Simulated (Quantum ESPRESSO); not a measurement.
# GdS: which magnetic order is lowest

Wanted: the moments of GdS and the energy of each order that was tried.

Program: Quantum ESPRESSO 7.5. Level of theory: PBE with U = 4.8 eV on Gd f (atomic projectors); plane waves with SSSP 1.3 efficiency PBE potentials, no spin-orbit coupling. Results are calculated unless marked as measured.

## Step 1: Starting point

The structure is cubic, space group Fm-3m (No. 225). Conventional cell: a = 5.591 Å, b = 5.591 Å, c = 5.591 Å, α = 90.00°, β = 90.00°, γ = 90.00°. Gd has 6 S at 2.80 Å nearest. S has 6 Gd at 2.80 Å nearest. Farther neighbours and most contacts between anions are not listed.

The cell comes from Materials Project 2023-11-01, a database of computed structures, and need not be the stable phase.

The settings of this session are cheaper than careful work needs (see the inputs), so it shows what such settings give, not the properties of the crystal.

## Step 2: Start 1: ferro +

The signs are those of the starting moments on the seeded atoms, the atoms that are given a moment.

Contents of pw.in:

```
&CONTROL
  calculation = 'scf'
  prefix = 'pwscf'
  outdir = './tmp'
  pseudo_dir = './pseudo'
  disk_io = 'nowf'
  tprnfor = .true.
  tstress = .true.
/
&SYSTEM
  ibrav = 0
  nat = 2
  ntyp = 2
  ecutwfc = 50
  ecutrho = 400
  nbnd = 22
  occupations = 'smearing'
  smearing = 'fd'
  degauss = 0.00367493
  nspin = 2
  starting_magnetization(1) = 0.3889
  starting_magnetization(2) = 0
/
&ELECTRONS
  conv_thr = 4d-09
  electron_maxstep = 150
  mixing_beta = 0.3
/
ATOMIC_SPECIES
Gd    157.2500 Gd.paw.z_18.atompaw.wentzcovitch.v1.2.upf
S      32.0600 s_pbe_v1.4.uspp.F.UPF
CELL_PARAMETERS bohr
   0.0000000000    5.2829153235    5.2829153235
   5.2829153235    0.0000000000    5.2829153235
   5.2829153235    5.2829153235    0.0000000000
ATOMIC_POSITIONS crystal
Gd      0.0000000000    0.0000000000    0.0000000000
S       0.5000000000    0.5000000000    0.5000000000
K_POINTS automatic
4 4 4 0 0 0
HUBBARD {atomic}
U Gd-4f 4.8000
```

Started as:

```console
OMP_NUM_THREADS=1 mpirun -n 2 pw.x -nk 2 -in pw.in > pw.out
```

The log of the run:

```text
Program PWSCF v.7.5 starts

     file Gd.paw.z_18.atompaw.wentzcovitch.v1.2.upf: wavefunction(s)  6S 0P 5D 0D 4F 0F renormalized
     Message from routine setup:
     using ibrav=0 with symmetry is DISCOURAGED, use correct ibrav instead

     K-points division:     npool     =       2
     Subspace diagonalization in iterative solution of the eigenvalue problem:

     G-vector sticks info
     --------------------
     sticks:   dense  smooth     PW     G-vecs:    dense   smooth      PW
     Sum        1531     769    235                39885    14163    2277

     Using Slab Decomposition

     bravais-lattice index     =            0
     lattice parameter (alat)  =       7.4712  a.u.
     unit-cell volume          =     294.8838 (a.u.)^3
     number of atoms/cell      =            2
     number of atomic types    =            2
     number of electrons       =        24.00
     number of Kohn-Sham states=           22
     kinetic-energy cutoff     =      50.0000  Ry
     charge density cutoff     =     400.0000  Ry
     scf convergence threshold =      4.0E-09
     mixing beta               =       0.3000
     number of iterations used =            8  plain     mixing
     Exchange-correlation=  SLA  PW   PBX  PBC
                           (   1   4   3   4   0   0   0)
     Hubbard projectors: atomic
     Hubbard parameters of DFT+U (Dudarev formulation) in eV:
     U(Gd-4f) =  4.8000

     Internal variables: lda_plus_u =T, lda_plus_u_kind = 0

     Internal variables: orbital_resolved =F, hub_pot_fix =F, apply_U = F

     celldm(1)=   7.471170  celldm(2)=   0.000000  celldm(3)=   0.000000
     celldm(4)=   0.000000  celldm(5)=   0.000000  celldm(6)=   0.000000

     crystal axes: (cart. coord. in units of alat)
               a(1) = (   0.000000   0.707107   0.707107 )
               a(2) = (   0.707107   0.000000   0.707107 )
               a(3) = (   0.707107   0.707107   0.000000 )

     reciprocal axes: (cart. coord. in units 2 pi/alat)
               b(1) = ( -0.707107  0.707107  0.707107 )
               b(2) = (  0.707107 -0.707107  0.707107 )
               b(3) = (  0.707107  0.707107 -0.707107 )

     PseudoPot. # 1 for Gd read from file:
     Gd.paw.z_18.atompaw.wentzcovitch.v1.2.upf
     Pseudo is Projector augmented-wave + core cor, Zval = 18.0
     Generated using ATOMPAW code
     Shape of augmentation charge: BESSEL
     Using radial grid of 1110 points,  8 beta functions with:
                l(1) =   0
                l(2) =   0
                l(3) =   1
                l(4) =   1
                l(5) =   2
                l(6) =   2
                l(7) =   3
                l(8) =   3
     Q(r) pseudized with 0 coefficients

     PseudoPot. # 2 for S  read from file:
     s_pbe_v1.4.uspp.F.UPF
     Pseudo is Ultrasoft + core correction, Zval =  6.0
     Generated by new atomic code, or converted to UPF format
     Using radial grid of  907 points,  6 beta functions with:
                l(1) =   0
                l(2) =   0
                l(3) =   1
                l(4) =   1
                l(5) =   2
                l(6) =   2
     Q(r) pseudized with  8 coefficients,  rinner =    1.300   1.300   1.300
                                                       1.300   1.300

     atomic species   valence    mass     pseudopotential
     Gd               18.00   157.25000     Gd( 1.00)
     S                 6.00    32.06000     S ( 1.00)

     Starting magnetic structure
     atomic species   magnetization
     Gd              0.389
     S               0.000

     48 Sym. Ops., with inversion, found

   Cartesian axes

     site n.     atom                  positions (alat units)
         1        Gd     tau(   1) = (   0.0000000   0.0000000   0.0000000  )
         2        S      tau(   2) = (   0.7071068   0.7071068   0.7071068  )

     number of k points=     8  Fermi-Dirac smearing, width (Ry)=  0.0037
                       cart. coord. in units 2pi/alat
        k(    1) = (   0.0000000   0.0000000   0.0000000), wk =   0.0156250
        k(    2) = (   0.1767767   0.1767767  -0.1767767), wk =   0.1250000
        k(    3) = (  -0.3535534  -0.3535534   0.3535534), wk =   0.0625000
        k(    4) = (   0.3535534   0.0000000   0.0000000), wk =   0.0937500
        k(    5) = (  -0.1767767  -0.5303301   0.5303301), wk =   0.3750000
        k(    6) = (   0.0000000  -0.3535534   0.3535534), wk =   0.1875000
        k(    7) = (  -0.7071068   0.0000000   0.0000000), wk =   0.0468750
        k(    8) = (  -0.7071068   0.3535534   0.0000000), wk =   0.0937500

     Dense  grid:    39885 G-vectors     FFT dimensions: (  48,  48,  48)

     Smooth grid:    14163 G-vectors     FFT dimensions: (  36,  36,  36)

     Generating pointlists ...
     new r_m :   0.2917 (alat units)  2.1792 (a.u.) for type    1
     new r_m :   0.2917 (alat units)  2.1792 (a.u.) for type    2

     Initial potential from superposition of free atoms

     starting charge      23.9948, renormalised to      24.0000

     STARTING HUBBARD OCCUPATIONS:

     =================== HUBBARD OCCUPATIONS ===================
     ------------------------ ATOM    1 ------------------------
     Tr[ns(  1)] (up, down, total) =   7.00000  0.00000  7.00000
     Atomic magnetic moment for atom   1 =   7.00000
     [... lines left out ...]
     Number of occupied Hubbard levels =    7.0000

     Atomic wfc used for Hubbard projectors are NOT orthogonalized

     Starting wfcs are   36 randomized atomic wfcs
     Checking if some PAW data can be deallocated...

     Self-consistent Calculation

     iteration #  1     ecut=    50.00 Ry     beta= 0.30
     Davidson diagonalization with overlap
     ethr =  1.00E-02,  avg # of iterations =  6.8

     =================== HUBBARD OCCUPATIONS ===================
     ------------------------ ATOM    1 ------------------------
     Tr[ns(  1)] (up, down, total) =   7.00738  0.09478  7.10216
     Atomic magnetic moment for atom   1 =   6.91260
     [... lines left out ...]
     Number of occupied Hubbard levels =    7.1022

     total energy              =    -708.23958011 Ry
     estimated scf accuracy    <       0.27554956 Ry

     total magnetization       =     7.44 Bohr mag/cell
     absolute magnetization    =     7.59 Bohr mag/cell

     iteration #  2     ecut=    50.00 Ry     beta= 0.30
     Davidson diagonalization with overlap
     ethr =  1.15E-03,  avg # of iterations =  2.4

     total energy              =    -708.35699094 Ry
     estimated scf accuracy    <       0.12299313 Ry

     total magnetization       =     7.38 Bohr mag/cell
     absolute magnetization    =     7.53 Bohr mag/cell

     iteration #  3     ecut=    50.00 Ry     beta= 0.30
     Davidson diagonalization with overlap
     ethr =  5.12E-04,  avg # of iterations =  1.2

     total energy              =    -708.37880364 Ry
     estimated scf accuracy    <       0.01656257 Ry

     total magnetization       =     7.22 Bohr mag/cell
     absolute magnetization    =     7.38 Bohr mag/cell

     [... further iterations left out ...]

     iteration #  8     ecut=    50.00 Ry     beta= 0.30
     Davidson diagonalization with overlap
     ethr =  8.38E-09,  avg # of iterations =  3.6

     total energy              =    -708.38147476 Ry
     estimated scf accuracy    <       0.00000034 Ry

     total magnetization       =     7.12 Bohr mag/cell
     absolute magnetization    =     7.21 Bohr mag/cell

     iteration #  9     ecut=    50.00 Ry     beta= 0.30
     Davidson diagonalization with overlap
     ethr =  1.41E-09,  avg # of iterations =  2.1

     total energy              =    -708.38147490 Ry
     estimated scf accuracy    <       0.00000005 Ry

     total magnetization       =     7.12 Bohr mag/cell
     absolute magnetization    =     7.21 Bohr mag/cell

     iteration # 10     ecut=    50.00 Ry     beta= 0.30
     Davidson diagonalization with overlap
     ethr =  1.98E-10,  avg # of iterations =  3.7

     total energy              =    -708.38147496 Ry
     estimated scf accuracy    <       0.00000002 Ry

     total magnetization       =     7.12 Bohr mag/cell
     absolute magnetization    =     7.21 Bohr mag/cell

     iteration # 11     ecut=    50.00 Ry     beta= 0.30
     Davidson diagonalization with overlap
     ethr =  7.23E-11,  avg # of iterations =  2.2

     Magnetic moment per site  (integrated on atomic sphere of radius R)
     atom   1 (R=0.292)  charge= 15.1854  magn=  7.0138
     atom   2 (R=0.292)  charge=  5.2275  magn= -0.0423

     End of self-consistent calculation

     =================== HUBBARD OCCUPATIONS ===================
     ------------------------ ATOM    1 ------------------------
     Tr[ns(  1)] (up, down, total) =   7.00947  0.05895  7.06842
     Atomic magnetic moment for atom   1 =   6.95052
     [... lines left out ...]
     Number of occupied Hubbard levels =    7.0684

     [... lines left out ...]
     the Fermi energy is    13.7347 ev

!    total energy              =    -708.38147497 Ry
     estimated scf accuracy    <          2.0E-09 Ry
     smearing contrib. (-TS)   =      -0.00071708 Ry
     internal energy E=F+TS    =    -708.38075789 Ry

     The total energy is F=E-TS. E is the sum of the following terms:
     one-electron contribution =     -97.08320199 Ry
     hartree contribution      =      64.97624151 Ry
     xc contribution           =     -32.23003636 Ry
     ewald contribution        =    -178.49355274 Ry
     Hubbard energy            =       0.00862364 Ry
     one-center paw contrib.   =    -465.55883194 Ry

     total magnetization       =     7.12 Bohr mag/cell
     absolute magnetization    =     7.21 Bohr mag/cell

     convergence has been achieved in  11 iterations

     Forces acting on atoms (cartesian axes, Ry/au):

     atom    1 type  1   force =     0.00000000    0.00000000    0.00000000
     atom    2 type  2   force =     0.00000000    0.00000000   -0.00000000

     Total force =     0.000000     Total SCF correction =     0.000000

     Computing stress (Cartesian axis) and pressure

          total   stress  (Ry/bohr**3)                   (kbar)     P=       16.25
   0.00011048   0.00000000   0.00000000           16.25        0.00        0.00
   0.00000000   0.00011048   0.00000000            0.00       16.25        0.00
   0.00000000   0.00000000   0.00011048            0.00        0.00       16.25

=------------------------------------------------------------------------------=
   JOB DONE.
=------------------------------------------------------------------------------=
```

The job ended after 40 s (2 MPI ranks of Arm Neoverse V1, shared host; peak memory 0.31 GiB; 80 s of CPU time).

Spin moment in the atom's sphere by atom:

| atom | spin moment in the atom's sphere (μB) |
| --- | --- |
| Gd1 | 7.01 |
| S2 | -0.04 |

Read from the output:

```yaml
smearing_term_ts: 0.009756 eV
pressure: 1.625 GPa
magnetization: 7.124 μB
absolute_magnetization: 7.212 μB
final_state: ferromagnetic
```

Spin density in the ac plane of the conventional cell at fractional y = 0.000, with atoms of Gd and S within 0.2 Å of it.

Values in units of 1e0 e/Å³, 15 rows by 15 columns, each cell a mean:
```
7.5 3.4 0.4 0.0 0.0 0.0 0.0 0.0 0.0 0.0 0.0 0.0 0.1 1.6 6.0
2.1 0.8 0.1 0.0 0.0 0.0 0.0 0.0 0.0 0.0 0.0 0.0 0.0 0.4 1.6
0.1 0.1 0.0 0.0 0.0 0.0 0.0 0.0 0.0 0.0 0.0 0.0 0.0 0.0 0.1
0.0 0.0 0.0 0.0 0.0 0.0 0.0 0.0 0.0 0.0 0.0 0.0 0.0 0.0 0.0
0.0 0.0 0.0 0.0 0.0 0.0 0.1 0.1 0.1 0.0 0.0 0.0 0.0 0.0 0.0
0.0 0.0 0.0 0.0 0.0 0.1 0.8 1.9 1.4 0.3 0.0 0.0 0.0 0.0 0.0
0.0 0.0 0.0 0.0 0.0 0.5 3.4 7.3 5.5 1.4 0.1 0.0 0.0 0.0 0.0
0.0 0.0 0.0 0.0 0.0 0.7 4.7 9.6 7.3 1.9 0.1 0.0 0.0 0.0 0.0
0.0 0.0 0.0 0.0 0.0 0.3 2.1 4.7 3.4 0.8 0.1 0.0 0.0 0.0 0.0
0.0 0.0 0.0 0.0 0.0 0.0 0.3 0.7 0.5 0.1 0.0 0.0 0.0 0.0 0.0
0.0 0.0 0.0 0.0 0.0 0.0 0.0 0.0 0.0 0.0 0.0 0.0 0.0 0.0 0.0
0.0 0.0 0.0 0.0 0.0 0.0 0.0 0.0 0.0 0.0 0.0 0.0 0.0 0.0 0.0
0.6 0.2 0.0 0.0 0.0 0.0 0.0 0.0 0.0 0.0 0.0 0.0 0.0 0.1 0.4
4.3 1.8 0.2 0.0 0.0 0.0 0.0 0.0 0.0 0.0 0.0 0.0 0.1 0.8 3.4
9.3 4.3 0.6 0.0 0.0 0.0 0.0 0.0 0.0 0.0 0.0 0.0 0.1 2.1 7.5
```
Columns run along a (5.6 Å), rows up along c (5.6 Å), edges of the conventional cell, whose origin can differ from the input's. Atoms in or near the plane, at fractional coordinates: Gd at (0.00, 0.00), Gd at (0.50, 0.50), S at (0.50, 0.00), S at (0.00, 0.50).

Valence density in the ac plane of the conventional cell at fractional y = 0.000, with atoms of Gd and S within 0.2 Å of it. It is the smooth field of the valence electrons, not physical close to the nuclei.

Values in e/Å³, 15 rows by 15 columns, each cell a mean:
```
10  6  1  0  0  1  1  1  1  1  0  0  1  3  9
 4  2  1  0  0  0  1  1  1  1  0  0  0  1  3
 1  0  0  0  0  0  0  1  1  0  0  0  0  0  1
 0  0  0  0  0  0  0  0  0  0  0  0  0  0  0
 1  0  0  0  0  0  0  1  1  0  0  0  0  0  0
 1  1  0  0  0  1  2  4  3  1  0  0  0  1  1
 1  1  1  0  0  2  6 10  8  3  1  0  1  1  1
 1  1  1  0  0  2  7 12 10  4  1  0  1  1  1
 1  1  1  0  0  1  4  7  6  2  0  0  0  1  1
 1  1  0  0  0  0  1  2  2  1  0  0  0  0  1
 0  0  0  0  0  0  0  0  0  0  0  0  0  0  0
 0  0  0  0  0  0  0  0  0  0  0  0  0  0  0
 2  1  0  0  0  0  1  1  1  0  0  0  0  1  1
 7  4  1  0  0  1  1  1  1  1  0  0  0  2  6
12  7  2  0  0  1  1  1  1  1  1  0  1  4 10
```
Columns run along a (5.6 Å), rows up along c (5.6 Å), edges of the conventional cell, whose origin can differ from the input's. Atoms in or near the plane, at fractional coordinates: Gd at (0.00, 0.00), Gd at (0.50, 0.50), S at (0.50, 0.00), S at (0.00, 0.50).

[end of part 1 of 2]

[Logs and program files are shortened in this print: banners, set-up blocks, solver, clock and traceback lines can be left out without a mark of their own.]

[Logs are printed without paths, hosts, clocks, repeated set-up lines and the standing remarks that a program may print on its own settings, such as how far it seeks lower states.]

[Hosts, paths, dates, database ids (printed as entryN), source tags and the programs' standing remarks are cut or masked in the printed files.]

[Where a cell is said to come from a database of computed structures, the database is the Materials Project.]
